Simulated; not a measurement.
# The interstitial Li_i (void) in Si3N4 (P6_3/m) at charge +1, part 2 of 2

Wanted: the geometry of Li_i (void) at charge +1 in Si3N4 (P6_3/m), and the states that it brings. We take a cell of 126 host atoms with 1 Li put in.

Plane-wave PAW DFT, PBEsol; relaxation and single points of a defect supercell at fixed charge in a uniform background.

So far: Starting point; Relaxing the atoms, PBEsol.

## 3. Single point on the relaxed structure

Level of this step: plane-wave PAW DFT, PBEsol; single point of a charged defect supercell on the structure relaxed with PBEsol; PAW set soft_1.

The relaxed structure is kept and the sampling changed to a 2×2×2 shifted mesh. This run also reports how far each state near the gap is spread.

The sampling is now a 2×2×2 shifted mesh.

qp1.point/input.yaml reads:

```yaml
crystal:
  checkpoint: "../qp1.relax.run"
  host: checkpoint
total_charge: 1
basis:
  ecutwfc: 420
  xc_grid: 2
hamiltonian:
  xc: pbesol
  pseudopotentials: { kind: paw, paw: { folder: soft_1 }, xc_functional: pbe }
kpoints:
  mp_grid: { grid: [2, 2, 2], shift: [0.5, 0.5, 0.5] }
scf:
  occupations: { method: fermi_dirac, width: 0.01 }
  max_iter: 60
output:
  forces: true
  eigenvalues: true
  charged_corrections:
    epsilon: [4.29, 4.29, 4.37]
    static_epsilon: [8.29, 8.29, 8.25]
    defect_position: [0.0, 1.0, 0.666667]
  eigenstates: { localisation: true }
  populations: true
  band_densities: [{ bands: [v1, v1] }, { bands: [c1, c1] }]
  write_density: true
  write_potential: true
  volumetric_format: npy
checkpoint:
  read: "../qp1.relax.run"
  write: "../qp1.point.run"
  compress: false
  write_wavefunctions: false
  write_every: 100000
```

Command:

```sh
$ dft run input.yaml --threads 4 --pin off --max-ram 15073MiB --backend cpu --events-out ev --progress --plain --runs-dir out
```

Numbers of over 12 decimals in the logs are rounded to 6 here.

Log:

```text
[...]
crystal.checkpoint: the structure is that of <dir>, a `relax` run, at its step 6: its result, under pbesol at a charge of 1 e; 127 atoms read, 0 with a starting moment; crystal.structure_sha256 for this input is
[...]
Crystal: 127 atoms, lattice volume = 1318.628 Å³
Basis set: ecut = 420 eV, 25805 PW (Γ), exchange–correlation on 180×180×120 points (8 copies of the dense FFT grid, shifted against one another)
Bands: 416, of which v1, the nominal top of the filled ones, is band 289 counted from 1 (288 counted from 0)
Symmetry: 1 space group operations
[...]
k-points: 4 of 8 (time reversal used)
[...]
SCF iter   4: F=-61177.939184 eV  HF=-61177.939184 eV  |F-HF|=1.98e-8  |Δ(HF+E_count)|=   4.56e-8  Δρ=1.04e-6  dr2=2.26e-8  ethr=1.73e-11  ⟨swp⟩=13.8  Hψ=11073  notcnv=0
SCF 1 converged in 4 iterations: F = -61177.939184 eV  dr2 = 2.26e-8
[...]
SCF converged after 4 iterations
Free energy (F): -61177.939184 eV
[...]
Internal energy: -61177.939184 eV  (E = F + TS)
E sigma→0 (E₀):  -61177.939184 eV
Fermi energy:    10.378652 eV
[...]
--- Forces (eV/Å), atoms counted from 1 ---
  atom   1  Si     0.00406869     0.00214440     0.00744944
  atom   2  Si     0.00347335    -0.00724477    -0.00592974
  [... 40 atoms left out ...]
  atom  43  Si     0.00303336    -0.00126097    -0.00182336
  [... 13 atoms left out ...]
  atom  57  Si     0.00547926    -0.00772455     0.00058712
  [... 11 atoms left out ...]
  atom  69  N     -0.00398574    -0.00040944     0.00135890
  [... 6 atoms left out ...]
  atom  76  N     -0.00320043     0.00558962    -0.00984793
  [... 7 atoms left out ...]
  atom  84  N     -0.00021902    -0.00189845     0.00029436
  [... 8 atoms left out ...]
  atom  93  Si     0.00300345     0.00206408    -0.00386995
  [... 18 atoms left out ...]
  atom 112  N     -0.00499602    -0.00088192    -0.00110836
  [... 4 atoms left out ...]
  atom 117  N     -0.00593108     0.00443595     0.00075677
  [... 3 atoms left out ...]
  atom 121  N     -0.00474950    -0.00508591     0.00613536
  [... 5 atoms left out ...]
  atom 127  Li     0.00504454     0.00093682    -0.00028493
  max |Σ_I F_I| component: 1.60e-5 eV/Å
[...]
F Makov-Payne    = n/a  (the rows are of the electrons' constant alone; dft place-levels tells what screens the charge)
[...]
--- Band table (eV) ---
[...]
[... further k-points left out ...]
--- Löwdin populations: 127 sites ---
  site symbol       q [e]
     0     Si      2.6401
     1     Si      2.6395
  [... 40 atoms left out ...]
    42     Si      2.6771
  [... 13 atoms left out ...]
    56     Si      2.6773
  [... 11 atoms left out ...]
    68      N      5.9153
  [... 6 atoms left out ...]
    75      N      5.9153
  [... 7 atoms left out ...]
    83      N      5.9155
  [... 8 atoms left out ...]
    92     Si      2.6772
  [... 18 atoms left out ...]
   111      N      5.9153
  [... 4 atoms left out ...]
   116      N      5.9155
  [... 3 atoms left out ...]
   120      N      5.9155
  [... 5 atoms left out ...]
   126     Li      2.1758
  spilling = 0.014021 (of n_electrons = 578.000000)
--- Band densities, each state counted as filled ---
  window                                       electrons  max residual (eV)  cut levels
  bands: [v1, v1]                               2.000000             2.1e-9           0
  bands: [c1, c1]                               2.000000             1.3e-4           0
```

It took 3.7 min on 4 threads of Arm Neoverse V1, shared host; peak memory 8.9 GiB.

Under PBEsol at a 2×2×2 shifted mesh the largest force component on this structure is 0.02 eV/Å.

States next to the filling edge at the first k-point, on the run's own zero (eigenstates.tsv). The participation number counts the atoms that a state is spread over, of 127; bands count from 0.

```
spin  band  energy (eV)  occupation  participation  largest share on  share
both   283        7.672        2.00           59.8               N71   0.03
both   284        7.687        2.00           57.1               N31   0.03
both   285        7.833        2.00           31.4              N105   0.06
both   286        7.834        2.00           31.4               N65   0.07
both   287        7.895        2.00           74.4               N20   0.02
both   288        7.957        2.00           58.3               N62   0.03
both   289       12.720        0.00          102.3             Si102   0.02
both   290       12.754        0.00          104.4              Si93   0.02
both   291       12.765        0.00          108.5             Li127   0.02
both   292       12.971        0.00           58.4              Si57   0.03
both   293       13.043        0.00           88.9              Si88   0.03
```

Under PBEsol at the first k-point of a 2×2×2 shifted mesh, the highest filled state is spread over 58 of 127 atoms, and the lowest empty one, 4.76 eV above it, is spread over 102 of 127 atoms.

Valence electrons by atom (Löwdin), nearest atoms first, with the excess over far atoms of the same element, which can also hold differences between inequivalent host sites (the log counts sites from 0):

```
 atom  distance from the centre (Å)  electrons  excess
Li127                          0.01      2.176       -
  N69                          2.44      5.915   0.016
 N117                          2.44      5.915   0.016
 N112                          2.44      5.915   0.016
  N76                          2.45      5.915   0.016
  N84                          2.45      5.915   0.016
 N121                          2.45      5.915   0.016
 Si93                          2.82      2.677   0.038
```

Smooth density of the highest filled band in the ac plane at fractional y = 0.000, through the centre, with atoms of Si and N and Li within 0.45 Å of it.

Ten steps, logarithmic in the rise over the least value, from '0' (0.00 × 1e-2 Å⁻³) to '9' (8.44 × 1e-2 Å⁻³), each cell a mean:
```
0000010000123310000000268853100000000
0000110000001100000000147731000000000
0000010000233320000000258852100000000
0000000002356641000000257753100000000
0000000012479851000000134431000000000
0000000000258630000000001000000000000
0000000001379841000000123321000000000
0000000012468742000000256643100000000
0000000001245431000000369963100000000
0000000000011100000000158841000000000
0000000000122210000000269952100000000
0000000001356531000000368853100000000
0000000012479841000000234432100000000
0000000000158620000000011110000110000
0000000001379731000000012210000110000
0000000012467641000000135532100000000
0000110001244421000000257742100000000
0001121000112110000000036620000000000
0000111000122210000000158741100000000
0000010001245431000000246642100000000
0000000001368631000000123321000110000
0000000000147520000000011110000121000
0000000001268631000000123321000111000
0000000001356631000000246642100010000
```
Columns run along a (13.2 Å), rows up along c (8.7 Å). Atoms in or near the plane, at fractional coordinates: Si at (0.21, 0.08), Si at (0.79, 0.25), N at (0.67, 0.25), N at (0.33, 0.08), Si at (0.21, 0.42), Si at (0.78, 0.58), N at (0.67, 0.58), N at (0.33, 0.42), Si at (0.22, 0.75), Si at (0.79, 0.92), N at (0.67, 0.92), N at (0.33, 0.75), Li at (0.00, 0.67).

Smooth density of the lowest empty band in the ac plane at fractional y = 0.000, through the centre, with atoms of Si and N and Li within 0.45 Å of it.

Ten steps, logarithmic in the rise over the least value, from '0' (0.00 × 1e-2 Å⁻³) to '9' (1.15 × 1e-2 Å⁻³), each cell a mean:
```
1122357899741355433334444457898764311
1122115788741345433333344653567775321
2222236898741355433333444556788765322
2233467999752355433334543358999764332
3334678898653444433345542268998644333
3345688765365443333345542268987323333
3345688887555444333345542268997434443
4445678999743455433344543268998755444
3444457999741355433334444457998876543
3343315899741355443333345644677876543
3333346899741355433334444556788876433
2333468999742355433344543368998765432
2234578898654444433345542268998643322
1124677765366433332345542268987312221
1124577887555444333345542268987532211
0123568999743455433344542268998753210
0012357899741355433334443457898765310
0012115788740345433333344653567775310
0012236898741345433334444556787875310
0012467999741355433344543358998764210
0023578898654444433345542268998643210
0024677765365443333345541268886312110
0024677887555444333345542268987432210
0123568999743444433345542268998753210
```
Columns run along a (13.2 Å), rows up along c (8.7 Å). Atoms in or near the plane, at fractional coordinates: Si at (0.21, 0.08), Si at (0.79, 0.25), N at (0.67, 0.25), N at (0.33, 0.08), Si at (0.21, 0.42), Si at (0.78, 0.58), N at (0.67, 0.58), N at (0.33, 0.42), Si at (0.22, 0.75), Si at (0.79, 0.92), N at (0.67, 0.92), N at (0.33, 0.75), Li at (0.00, 0.67).

Valence density in the ac plane at fractional y = 0.000, through the centre, with atoms of Si and N and Li within 0.45 Å of it. It is the smooth field of the valence electrons, not physical close to the nuclei.

Ten steps, logarithmic in the rise over the least value, from '0' (0.0 e/Å³) to '9' (7.4 e/Å³), each cell a mean:
```
0001233332233321111112467764323321000
0001233321112111111112478875322321000
0001233322222211111112468865323321000
0001233333345432111112356654333321100
0001233334567753111111233332233332100
0001233224688863211111112211233332100
7411233224578763211111122222233332115
9711233333456542111111245543333332148
8511233322233321111112467764323332137
3111233321112111111112578875323332112
0001233322222211111112468865323332100
0001233333345432111112356654333321100
0001233334577753111111223332233321000
0001233224688863211111112211233321000
0001233234678753211111122222233321000
0001233333456542111111245543333321000
0001233332233321111112467764323321000
0001233321111111111112478875322321000
0001233322222211111112468865323321000
0001233333345432111112356654333321000
0001233334567753111111233332233321000
0001233224688863211111112211233321000
0001233234678753211111122222233321000
0001233333456542111111234443333321000
```
Columns run along a (13.2 Å), rows up along c (8.7 Å). Atoms in or near the plane, at fractional coordinates: Si at (0.21, 0.08), Si at (0.79, 0.25), N at (0.67, 0.25), N at (0.33, 0.08), Si at (0.21, 0.42), Si at (0.78, 0.58), N at (0.67, 0.58), N at (0.33, 0.42), Si at (0.22, 0.75), Si at (0.79, 0.92), N at (0.67, 0.92), N at (0.33, 0.75), Li at (0.00, 0.67).

From the caveats of place-levels on the PBEsol run of this state at a 2×2×2 shifted mesh, each cut to its opening words:

- charge +1: how wide its charge is, is not read beside other atoms or cores, and a band state would take no correction

## 4. Results

```json
{
  "charge": "+1",
  "total moment": "none, the run has no spin polarisation",
  "energy gained in the first finished relaxation of this state as set up": "4.89 eV, from the start as set up",
  "largest displacement from the places given at the start": "0.07 Å",
  "neighbours of Li127": "N 2.44, N 2.44, N 2.44, N 2.45, N 2.45, N 2.45 Å",
  "highest filled state at the first k-point": "spread over 58 of 127 atoms",
  "lowest empty state at the first k-point": "4.76 eV above it, spread over 102 of 127 atoms"
}
```

What this shows: At charge +1 the cell relaxes by 4.89 eV from its start (a figure that depends in part on that start) in its first finished relaxation; after the last one (PBEsol) atoms stand up to 0.07 Å from the places given at the start; at the first k-point the highest filled state is spread over 58 of 127 atoms and the lowest empty one lies 4.76 eV above it. place-levels (PBEsol) holds charge +1 at 0 μB, and puts (+1/0) at 4.22 eV (with band filling) above the valence top, with a gap of 4.19 eV. The energy fell by 4.889 eV from the randomly displaced start; against the sites as typed, N76 ends farthest off, by 0.07 Å, once the mean shift is taken out. Against a neutral run at the same places, place-levels reads the difference in charge as wide (3.71 Å where it is widest against the cell, wide from 1.51 Å); the carrier so read can be that of either run. Limits: the images are only 8.7 Å apart; PBEsol makes the gap too small and tends to spread out bound carriers.

[Logs are printed without paths, hosts, clocks, repeated set-up lines and the standing remarks that a program may print on its own settings, such as how far it seeks lower states.]

[Hosts, paths, dates, database ids (printed as entryN), source tags and the programs' standing remarks are cut or masked in the printed files.]

[A defect's name tells the site on which it was built; relaxed atoms can leave that site.]

[For some hosts the program warned that the k-mesh of the response run may be too coarse for force constants and the static dielectric constant; such warnings are not shown here.]
